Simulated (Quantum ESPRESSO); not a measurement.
# Calculated records

```
PbSe (Clausthalite): converging a phonon run
1.0
    -3.02058    0.00000    3.02058
     0.00000    3.02058    3.02058
    -3.02058    3.02058    0.00000
Pb Se
1 1
Direct
  0.00000 0.00000 0.00000
  0.50000 0.50000 0.50000
# method: DFT LDA, scalar-relativistic, plane waves, PseudoDojo norm-conserving pseudopotentials
# program: Quantum ESPRESSO 7.5
# settings of one run: cutoff 86 Ry, 12×12×12 k-mesh, Gaussian occupations, smearing width 0.002 Ry, response threshold 1.00e-18, q point (0, 0, 0)
# notes: Loose values of k divisions turn the lowest mode imaginary, an artefact that vanishes at the tightest setting. These are harmonic frequencies at zero temperature: anharmonic shifts and linewidths and thermal expansion are left out. Spin-orbit coupling is left out, which can matter for the heavy elements here.
# space group after relaxation: Fm-3m
# volume per atom: 27.6 Å³
# gap on the k-mesh: 0.0577 eV
# highest optical zone-centre mode (no LO-TO term): 46.6 cm⁻¹
# imaginary optical modes at the zone centre (no q mesh in this session): none
# shift between the two tightest values of ecutwfc: 0.0100 cm⁻¹
# shift between the two tightest values of k divisions: 78 cm⁻¹
```

Wall times in the study that this comes from, which may hold more runs than are used here (LDA, PbSe, 2 atoms), on shared hosts:

| program | run | k-mesh | cutoff | hardware | runs | wall time |
| --- | --- | --- | --- | --- | --- | --- |
| Quantum ESPRESSO's pw.x | SCF | 2×2×2 to 16×16×16 | 30 Ry to 108 Ry | 4 MPI ranks of Arm Neoverse V1 | 23 | 3.1 to 74 s each |
| Quantum ESPRESSO's pw.x | cell relaxation | 10×10×10 | 103 Ry | 4 MPI ranks of Arm Neoverse V1 | 1 | 3.5 min |
| Quantum ESPRESSO's ph.x | phonons by linear response | 12×12×12 | 69 Ry to 108 Ry | 4 MPI ranks of Arm Neoverse V1 | 5 | 8.5 to 19 min each |
| Quantum ESPRESSO's dynmat.x | zone-centre modes, IR and Raman | 12×12×12 | 86 Ry | 1 thread of Arm Neoverse V1 | 1 | 0.46 s |
| Quantum ESPRESSO's ph.x | phonons by linear response (altered settings) | 2×2×2 to 12×12×12 | 30 Ry to 86 Ry | 4 MPI ranks of Arm Neoverse V1 | 8 | 43 s to 5.4 min each |

Each time is that of one step. Some steps read the files of earlier runs, which need not all be listed here.

[Host names and launcher messages were left out of these logs when they were recorded.]

[Logs are printed without paths, hosts, clocks, repeated set-up lines and the standing remarks that a program may print on its own settings, such as how far it seeks lower states.]

[Hosts, paths, dates, database ids (printed as entryN), source tags and the programs' standing remarks are cut or masked in the printed files.]
